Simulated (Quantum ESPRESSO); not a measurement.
# Grüneisen parameters and expansion of ZrO2 (Fm-3m), part 5 of 8

Which modes of ZrO2 drive its thermal expansion?

Quantum ESPRESSO 7.5; DFT LDA, scalar-relativistic, plane waves, PseudoDojo norm-conserving pseudopotentials.

So far. Step 4 (Ground state at this cell): On a basis chosen for the relaxed cell the pressure is -0.02 GPa, small enough for phonons. Step 5 (Born charges and dielectric tensor): The Born charges sum to zero within 1.9e-4 e; the rest is removed before use. Acoustic frequencies in this log differ from zero by the error of the sum rule, which ph.x does not impose.

The database entry behind the starting cell differs from later determinations by our own check (about 0.5 % short), so it need not match the best structure at ambient conditions.

## (6) Forces on a displaced cell

One atom (for the harmonic constants) or a pair of atoms (for the cubic ones) is moved by a few hundredths of an ångström; the forces on all atoms give a column of force constants. The threshold is tight because the forces are small.

System of this step: ZrO2. It takes space group Imm2 (No. 44, orthorhombic). The conventional cell has a = 7.105 Å, b = 10.048 Å, c = 7.105 Å, α = 90.00°, β = 90.00°, γ = 90.00°. Nearest to Zr lie 8 O at 2.16 to 2.19 Å. Zr has 8 O at 2.18 Å nearest. Nearest to Zr lie 8 O at 2.18 Å. O has 4 Zr at 2.16 to 2.18 Å nearest. Farther neighbours and most contacts between anions are not listed.

disp-00001.in

```
&CONTROL
  calculation = 'scf'
  prefix      = 'x'
  outdir      = './tmp'
  pseudo_dir  = './pseudo'
  tprnfor     = .true.
  disk_io     = 'none'
/
&SYSTEM
  ibrav       = 0
  nat         = 24
  ntyp        = 2
  ecutwfc     = 84.0
  occupations = 'fixed'
  nbnd        = 98
/
&ELECTRONS
  conv_thr         = 1.0d-11
  mixing_beta      = 0.7
  electron_maxstep = 100
/
ATOMIC_SPECIES
 Zr     91.2240  Zr.upf
 O      15.9990  O.upf
CELL_PARAMETERS angstrom
     0.000000000    5.024165862    5.024165862
     5.024165862    0.000000000    5.024165862
     5.024165862    5.024165862    0.000000000
ATOMIC_POSITIONS crystal
 Zr     0.002814823   0.000000000   0.000000000
 Zr     0.500000000   0.000000000   0.000000000
 Zr     0.000000000   0.500000000   0.000000000
 Zr     0.500000000   0.500000000   0.000000000
 Zr     0.000000000   0.000000000   0.500000000
 Zr     0.500000000   0.000000000   0.500000000
 Zr     0.000000000   0.500000000   0.500000000
 Zr     0.500000000   0.500000000   0.500000000
 O      0.125000000   0.125000000   0.125000000
 O      0.625000000   0.125000000   0.125000000
 O      0.125000000   0.625000000   0.125000000
 O      0.625000000   0.625000000   0.125000000
 O      0.125000000   0.125000000   0.625000000
 O      0.625000000   0.125000000   0.625000000
 O      0.125000000   0.625000000   0.625000000
 O      0.625000000   0.625000000   0.625000000
 O      0.375000000   0.375000000   0.375000000
 O      0.875000000   0.375000000   0.375000000
 O      0.375000000   0.875000000   0.375000000
 O      0.875000000   0.875000000   0.375000000
 O      0.375000000   0.375000000   0.875000000
 O      0.875000000   0.375000000   0.875000000
 O      0.375000000   0.875000000   0.875000000
 O      0.875000000   0.875000000   0.875000000
K_POINTS automatic
 3 3 3 0 0 0
```

On the command line:

```sh
$ OMP_NUM_THREADS=1 mpirun -n 4 pw.x -nk 4 -in disp-00001.in > disp-00001.out
```

The log of the run:

```text
[banner, memory and clock lines left out]
Program PWSCF v.7.5

     Message from routine setup:
     using ibrav=0 with symmetry is DISCOURAGED, use correct ibrav instead

     G-vector sticks info

     bravais-lattice index     =            0
     lattice parameter (alat)  =      13.4270  a.u.
     unit-cell volume          =    1711.6639 (a.u.)^3
     number of atoms/cell      =           24
     number of atomic types    =            2
     number of electrons       =       192.00
     number of Kohn-Sham states=           98
     kinetic-energy cutoff     =      84.0000  Ry
     charge density cutoff     =     336.0000  Ry
     scf convergence threshold =      1.0E-11
     mixing beta               =       0.7000
     number of iterations used =            8  plain     mixing
     Exchange-correlation= SLA  PW   NOGX NOGC
                           (   1   4   0   0   0   0   0)

     celldm(1)=  13.426964  celldm(2)=   0.000000  celldm(3)=   0.000000
     celldm(4)=   0.000000  celldm(5)=   0.000000  celldm(6)=   0.000000

     crystal axes: (cart. coord. in units of alat)
               a(1) = (   0.000000   0.707107   0.707107 )
               a(2) = (   0.707107   0.000000   0.707107 )
               a(3) = (   0.707107   0.707107   0.000000 )

     reciprocal axes: (cart. coord. in units 2 pi/alat)
               b(1) = ( -0.707107  0.707107  0.707107 )
               b(2) = (  0.707107 -0.707107  0.707107 )
               b(3) = (  0.707107  0.707107 -0.707107 )

     PseudoPot. # 1 for Zr read from file:
     ./pseudo/Zr.upf
     Pseudo is Norm-conserving + core correction, Zval = 12.0
     Using radial grid of 1584 points,  6 beta functions with:
                l(1) =   0
                l(2) =   0
                l(3) =   1
                l(4) =   1
                l(5) =   2
                l(6) =   2

     PseudoPot. # 2 for O  read from file:
     ./pseudo/O.upf
     Pseudo is Norm-conserving + core correction, Zval =  6.0
     Using radial grid of  926 points,  5 beta functions with:
                l(1) =   0
                l(2) =   0
                l(3) =   1
                l(4) =   1
                l(5) =   2

     atomic species   valence    mass     pseudopotential
     Zr               12.00    91.22400     Zr( 1.00)
     O                 6.00    15.99900     O ( 1.00)

      4 Sym. Ops. (no inversion) found

   Cartesian axes

     site n.     atom                  positions (alat units)
         1        Zr     tau(   1) = (   0.0000000   0.0019904   0.0019904  )
         2        Zr     tau(   2) = (   0.0000000   0.3535534   0.3535534  )
         3        Zr     tau(   3) = (   0.3535534   0.0000000   0.3535534  )
         4        Zr     tau(   4) = (   0.3535534   0.3535534   0.7071068  )
         5        Zr     tau(   5) = (   0.3535534   0.3535534   0.0000000  )
         6        Zr     tau(   6) = (   0.3535534   0.7071068   0.3535534  )
         7        Zr     tau(   7) = (   0.7071068   0.3535534   0.3535534  )
         8        Zr     tau(   8) = (   0.7071068   0.7071068   0.7071068  )
         9        O      tau(   9) = (   0.1767767   0.1767767   0.1767767  )
        10        O      tau(  10) = (   0.1767767   0.5303301   0.5303301  )
        11        O      tau(  11) = (   0.5303301   0.1767767   0.5303301  )
        12        O      tau(  12) = (   0.5303301   0.5303301   0.8838835  )
        13        O      tau(  13) = (   0.5303301   0.5303301   0.1767767  )
        14        O      tau(  14) = (   0.5303301   0.8838835   0.5303301  )
        15        O      tau(  15) = (   0.8838835   0.5303301   0.5303301  )
        16        O      tau(  16) = (   0.8838835   0.8838835   0.8838835  )
        17        O      tau(  17) = (   0.5303301   0.5303301   0.5303301  )
        18        O      tau(  18) = (   0.5303301   0.8838835   0.8838835  )
        19        O      tau(  19) = (   0.8838835   0.5303301   0.8838835  )
        20        O      tau(  20) = (   0.8838835   0.8838835   1.2374369  )
        21        O      tau(  21) = (   0.8838835   0.8838835   0.5303301  )
        22        O      tau(  22) = (   0.8838835   1.2374369   0.8838835  )
        23        O      tau(  23) = (   1.2374369   0.8838835   0.8838835  )
        24        O      tau(  24) = (   1.2374369   1.2374369   1.2374369  )

     number of k points=     8
                       cart. coord. in units 2pi/alat
        k(    1) = (   0.0000000   0.0000000   0.0000000), wk =   0.0740741
        k(    2) = (   0.2357023   0.2357023  -0.2357023), wk =   0.2962963
        k(    3) = (   0.4714045   0.0000000  -0.0000000), wk =   0.1481481
        k(    4) = (  -0.0000000  -0.4714045   0.4714045), wk =   0.1481481
        k(    5) = (   0.2357023   0.2357023   0.2357023), wk =   0.2962963
        k(    6) = (   0.0000000   0.4714045  -0.0000000), wk =   0.2962963
        k(    7) = (  -0.4714045   0.0000000  -0.4714045), wk =   0.5925926
        k(    8) = (   0.0000000   0.4714045   0.4714045), wk =   0.1481481

     Dense  grid:   178119 G-vectors     FFT dimensions: (  80,  80,  80)

     Initial potential from superposition of free atoms

     starting charge     191.9841, renormalised to     192.0000
     Starting wfcs are  144 randomized atomic wfcs

     per-process dynamical memory:   312.4 Mb

     Self-consistent Calculation

     iteration #  1     ecut=    84.00 Ry     beta= 0.70
     Davidson diagonalization with overlap
     ethr =  1.00E-02,  avg # of iterations =  2.0

     total energy              =   -1338.68759435 Ry
     estimated scf accuracy    <       8.53127126 Ry

     iteration #  2     ecut=    84.00 Ry     beta= 0.70
     Davidson diagonalization with overlap
     ethr =  4.44E-03,  avg # of iterations =  5.4

     total energy              =   -1339.74904217 Ry
     estimated scf accuracy    <      15.32312407 Ry

     iteration #  3     ecut=    84.00 Ry     beta= 0.70
     Davidson diagonalization with overlap
     ethr =  4.44E-03,  avg # of iterations =  4.4

     total energy              =   -1342.77812532 Ry
     estimated scf accuracy    <       0.04424993 Ry

     iteration #  4     ecut=    84.00 Ry     beta= 0.70
     Davidson diagonalization with overlap
     ethr =  2.30E-05,  avg # of iterations =  6.5

     total energy              =   -1342.85340259 Ry
     estimated scf accuracy    <       0.17504748 Ry

     iteration #  5     ecut=    84.00 Ry     beta= 0.70
     Davidson diagonalization with overlap
     ethr =  2.30E-05,  avg # of iterations =  7.5

     total energy              =   -1342.88034718 Ry
     estimated scf accuracy    <       0.00846075 Ry

[...]
estimated scf accuracy    <       0.00123928 Ry

     iteration #  8     ecut=    84.00 Ry     beta= 0.70
     Davidson diagonalization with overlap
     ethr =  6.45E-07,  avg # of iterations =  3.9

     total energy              =   -1342.88346399 Ry
     estimated scf accuracy    <       0.00029646 Ry

     iteration #  9     ecut=    84.00 Ry     beta= 0.70
     Davidson diagonalization with overlap
     ethr =  1.54E-07,  avg # of iterations =  6.6

     total energy              =   -1342.88355594 Ry
     estimated scf accuracy    <       0.00000984 Ry

     iteration # 10     ecut=    84.00 Ry     beta= 0.70
     Davidson diagonalization with overlap
     ethr =  5.13E-09,  avg # of iterations =  4.5

     total energy              =   -1342.88355582 Ry
     estimated scf accuracy    <       0.00001206 Ry

     iteration # 11     ecut=    84.00 Ry     beta= 0.70
     Davidson diagonalization with overlap
     ethr =  5.13E-09,  avg # of iterations =  2.0

     total energy              =   -1342.88355618 Ry
     estimated scf accuracy    <       0.00000207 Ry

     iteration # 12     ecut=    84.00 Ry     beta= 0.70
     Davidson diagonalization with overlap
     ethr =  1.08E-09,  avg # of iterations =  4.0

     total energy              =   -1342.88355671 Ry
     estimated scf accuracy    <       0.00000002 Ry

     iteration # 13     ecut=    84.00 Ry     beta= 0.70
     Davidson diagonalization with overlap
     ethr =  9.11E-12,  avg # of iterations =  6.0

     total energy              =   -1342.88355674 Ry
     estimated scf accuracy    <       0.00000001 Ry

     iteration # 14     ecut=    84.00 Ry     beta= 0.70
     Davidson diagonalization with overlap
     ethr =  7.30E-12,  avg # of iterations =  2.0

     total energy              =   -1342.88355674 Ry
     estimated scf accuracy    <          3.6E-09 Ry

     iteration # 15     ecut=    84.00 Ry     beta= 0.70
     Davidson diagonalization with overlap
     ethr =  1.86E-12,  avg # of iterations =  4.0

     total energy              =   -1342.88355674 Ry
     estimated scf accuracy    <          7.1E-11 Ry

     iteration # 16     ecut=    84.00 Ry     beta= 0.70
     Davidson diagonalization with overlap
     c_bands:  1 eigenvalues not converged
     ethr =  1.00E-13,  avg # of iterations =  6.8

     total energy              =   -1342.88355674 Ry
     estimated scf accuracy    <          1.0E-10 Ry

     iteration # 17     ecut=    84.00 Ry     beta= 0.70
     Davidson diagonalization with overlap
     ethr =  1.00E-13,  avg # of iterations =  2.0

     total energy              =   -1342.88355674 Ry
     estimated scf accuracy    <          1.7E-11 Ry

     iteration # 18     ecut=    84.00 Ry     beta= 0.70
     Davidson diagonalization with overlap
     ethr =  1.00E-13,  avg # of iterations =  1.0

     End of self-consistent calculation

          k = 0.0000 0.0000 0.0000 ( 22219 PWs)   bands (ev):

   -35.1970 -35.1381 -35.1381 -35.1381 -35.1377 -35.1186 -35.1186 -35.1183
   -13.9679 -13.9677 -13.9674 -13.9078 -13.9077 -13.9074 -13.9073 -13.2987
   -13.2986 -13.2986 -13.2985 -13.2985 -13.2984 -13.1708 -13.1707 -13.1707
   -13.1707 -13.1707 -13.1707 -13.1706 -13.1704 -13.0857 -13.0857 -13.0856
    -5.5627  -4.5323  -4.5318  -4.5311  -4.5311  -4.1113  -4.1101  -4.1096
    -3.1265  -3.1261  -3.1259  -3.0523  -3.0522  -3.0517  -3.0514  -2.7251
     6.2535   6.2536   6.2539   7.0034   7.0036   7.0038   8.0489   8.0490
     8.0490   8.0494   8.0495   8.0500   8.0501   8.0501   9.2739   9.2740
     9.2740   9.2742   9.2742   9.2745   9.8721   9.8758   9.8771   9.8771
     9.9651   9.9654   9.9669   9.9692  10.8174  10.8191  10.8198  10.8199
    10.8207  10.8208  10.8212  10.8214  10.9263  10.9265  10.9267  10.9273
    10.9282  10.9287  11.9500  11.9505  11.9508  12.5061  12.5061  12.5069
    15.8645  16.3043

          k = 0.2357 0.2357-0.2357 ( 22283 PWs)   bands (ev):

   -35.1823 -35.1528 -35.1333 -35.1332 -35.1328 -35.1236 -35.1235 -35.1231
   -13.8582 -13.8578 -13.8575 -13.8318 -13.8312 -13.8308 -13.7227 -13.3836
   -13.3812 -13.3788 -13.3171 -13.3148 -13.3146 -13.3119 -13.2670 -13.2669
   -13.2669 -13.2031 -13.2030 -13.2030 -13.1496 -13.1496 -13.1071 -13.1071
[...]
16.3592  16.3592

          k = 0.4714 0.0000-0.0000 ( 22256 PWs)   bands (ev):

[...]
16.1877  16.4082

          k =-0.0000-0.4714 0.4714 ( 22262 PWs)   bands (ev):

[...]
16.3757  16.5140

          k = 0.2357 0.2357 0.2357 ( 22283 PWs)   bands (ev):

[...]
16.3592  16.3593

          k = 0.0000 0.4714-0.0000 ( 22256 PWs)   bands (ev):

[...]
16.1876  16.4103

          k =-0.4714 0.0000-0.4714 ( 22262 PWs)   bands (ev):

[...]
16.3759  16.5157

          k = 0.0000 0.4714 0.4714 ( 22262 PWs)   bands (ev):

[...]
-4.6092  -4.3469  -4.3462  -3.8483  -3.8335  -3.8293  -3.8035  -3.7890
    -3.6929  -3.6870  -3.4871  -3.4674  -3.4646  -3.4593  -3.4416  -3.3316
     7.2738   7.4607   7.5821   7.5935   7.6008   7.6106   7.7933   7.7941
     7.7943   7.8489   7.8489   8.0065   8.0077   8.2959   8.2960   8.6618
     8.7652   8.7681   8.9099   8.9443   8.9477   9.3866   9.3872   9.4018
     9.5524   9.5551   9.7075  10.2208  10.2209  10.2378  10.4700  10.6434
    10.6439  10.9363  10.9370  11.3457  11.3462  11.4033  11.5350  11.5383
    11.6193  11.6214  11.7013  11.7087  11.7211  11.7240  11.8405  12.0422
    16.5150  16.6007

     highest occupied, lowest unoccupied level (ev):    12.5069   15.8645

!    total energy              =   -1342.88355674 Ry
     estimated scf accuracy    <          5.3E-12 Ry

     The total energy is the sum of the following terms:
     one-electron contribution =    -162.92931775 Ry
     hartree contribution      =     208.84209392 Ry
     xc contribution           =    -293.62140199 Ry
     ewald contribution        =   -1095.17493092 Ry

     convergence has been achieved in  18 iterations

     Forces acting on atoms (cartesian axes, Ry/au):

     atom    1 type  1   force =    -0.00000000   -0.00848802   -0.00848802
     atom    2 type  1   force =     0.00000000    0.00505782    0.00505782
     atom    3 type  1   force =     0.00248505   -0.00250107    0.00257207
     atom    4 type  1   force =    -0.00248505    0.00257207   -0.00250107
     atom    5 type  1   force =     0.00248505    0.00257207   -0.00250107
     atom    6 type  1   force =    -0.00248505   -0.00250107    0.00257207
     atom    7 type  1   force =    -0.00000000    0.00008712    0.00008712
     atom    8 type  1   force =    -0.00000000   -0.00017706   -0.00017706
     atom    9 type  2   force =    -0.00025915    0.00059073    0.00059073
     atom   10 type  2   force =     0.00043007    0.00039587    0.00039587
     atom   11 type  2   force =     0.00000588    0.00082680    0.00085132
     atom   12 type  2   force =     0.00000770   -0.00053637   -0.00053025
     atom   13 type  2   force =     0.00000588    0.00085132    0.00082680
     atom   14 type  2   force =     0.00000770   -0.00053025   -0.00053637
     atom   15 type  2   force =    -0.00057488    0.00005055    0.00005055
     atom   16 type  2   force =     0.00058277    0.00004042    0.00004042
     atom   17 type  2   force =     0.00057488    0.00005055    0.00005055
     atom   18 type  2   force =    -0.00058277    0.00004042    0.00004042
     atom   19 type  2   force =    -0.00000770   -0.00053637   -0.00053025
     atom   20 type  2   force =    -0.00000588    0.00082680    0.00085132
     atom   21 type  2   force =    -0.00000770   -0.00053025   -0.00053637
     atom   22 type  2   force =    -0.00000588    0.00085132    0.00082680
     atom   23 type  2   force =     0.00025915    0.00059073    0.00059073
     atom   24 type  2   force =    -0.00043007    0.00039587    0.00039587

     Total force =     0.016832     Total SCF correction =     0.000003
     Message from routine punch:
     Nothing written, as per user request (disk_io='none')
```

Wall time 4.7 min (4 MPI ranks of Arm Neoverse V1, shared host); 19 min of CPU time.

Force by atom:

| atom | x (eV/Å) | y (eV/Å) | z (eV/Å) | size |
| --- | --- | --- | --- | --- |
| Zr1 | 0.000 | -0.218 | -0.218 | 0.309 |
| Zr2 | 0.000 | 0.130 | 0.130 | 0.184 |
| Zr3 | 0.064 | -0.064 | 0.066 | 0.112 |
| Zr4 | -0.064 | 0.066 | -0.064 | 0.112 |
| Zr5 | 0.064 | 0.066 | -0.064 | 0.112 |
| Zr6 | -0.064 | -0.064 | 0.066 | 0.112 |
| Zr7 | 0.000 | 0.002 | 0.002 | 0.003 |
| Zr8 | 0.000 | -0.005 | -0.005 | 0.006 |
| O9 | -0.007 | 0.015 | 0.015 | 0.022 |
| O10 | 0.011 | 0.010 | 0.010 | 0.018 |
| O11 | 0.000 | 0.021 | 0.022 | 0.031 |
| O12 | 0.000 | -0.014 | -0.014 | 0.019 |
| O13 | 0.000 | 0.022 | 0.021 | 0.031 |
| O14 | 0.000 | -0.014 | -0.014 | 0.019 |
| O15 | -0.015 | 0.001 | 0.001 | 0.015 |
| O16 | 0.015 | 0.001 | 0.001 | 0.015 |
| O17 | 0.015 | 0.001 | 0.001 | 0.015 |
| O18 | -0.015 | 0.001 | 0.001 | 0.015 |
| O19 | 0.000 | -0.014 | -0.014 | 0.019 |
| O20 | 0.000 | 0.021 | 0.022 | 0.031 |
| O21 | 0.000 | -0.014 | -0.014 | 0.019 |
| O22 | 0.000 | 0.022 | 0.021 | 0.031 |
| O23 | 0.007 | 0.015 | 0.015 | 0.022 |
| O24 | -0.011 | 0.010 | 0.010 | 0.018 |

At this level the gap is 3.36 eV on the k-mesh of the self-consistent run, which can miss the band edges.

## (7) Forces on a displaced cell

One atom (for the harmonic constants) or a pair of atoms (for the cubic ones) is moved by a few hundredths of an ångström; the forces on all atoms give a column of force constants. The threshold is tight because the forces are small.

disp-00002.in, as its differences from disp-00001.in of step 6:

```diff
@@ -29,3 +29,3 @@
 ATOMIC_POSITIONS crystal
- Zr     0.002814823   0.000000000   0.000000000
+ Zr     0.000000000   0.000000000   0.000000000
  Zr     0.500000000   0.000000000   0.000000000
@@ -37,3 +37,3 @@
  Zr     0.500000000   0.500000000   0.500000000
- O      0.125000000   0.125000000   0.125000000
+ O      0.127814823   0.125000000   0.125000000
  O      0.625000000   0.125000000   0.125000000
```

On the command line:

```sh
$ OMP_NUM_THREADS=1 mpirun -n 4 pw.x -nk 4 -in disp-00002.in > disp-00002.out
```

The log of the run:

```text
[banner, memory and clock lines left out]
Program PWSCF v.7.5

     Message from routine setup:
     using ibrav=0 with symmetry is DISCOURAGED, use correct ibrav instead

     G-vector sticks info

     bravais-lattice index     =            0
     lattice parameter (alat)  =      13.4270  a.u.
     unit-cell volume          =    1711.6639 (a.u.)^3
     number of atoms/cell      =           24
     number of atomic types    =            2
     number of electrons       =       192.00
[...]
atom    1 type  1   force =    -0.00045514    0.00040284    0.00040284
     atom    2 type  1   force =     0.00023478    0.00058151    0.00058151
     atom    3 type  1   force =     0.00001074    0.00082314    0.00085404
[...]
atom   23 type  2   force =     0.00001543   -0.00050217   -0.00050217
     atom   24 type  2   force =    -0.00002652    0.00161727    0.00161727

     Total force =     0.012179     Total SCF correction =     0.000003
     Message from routine punch:
     Nothing written, as per user request (disk_io='none')
[key lines of the parts left out:]
!    total energy              =   -1342.88358698 Ry
convergence has been achieved in  20 iterations
```

The job ended after 7.3 min (4 MPI ranks).

[end of part 5 of 8]

[Logs are printed without paths, hosts, clocks, repeated set-up lines and the standing remarks that a program may print on its own settings, such as how far it seeks lower states.]

[Hosts, paths, dates, database ids (printed as entryN), source tags and the programs' standing remarks are cut or masked in the printed files.]

[A step with changed settings may run another functional than the one named; its input shows which.]

[Of the runs on displaced cells, only some may be shown.]
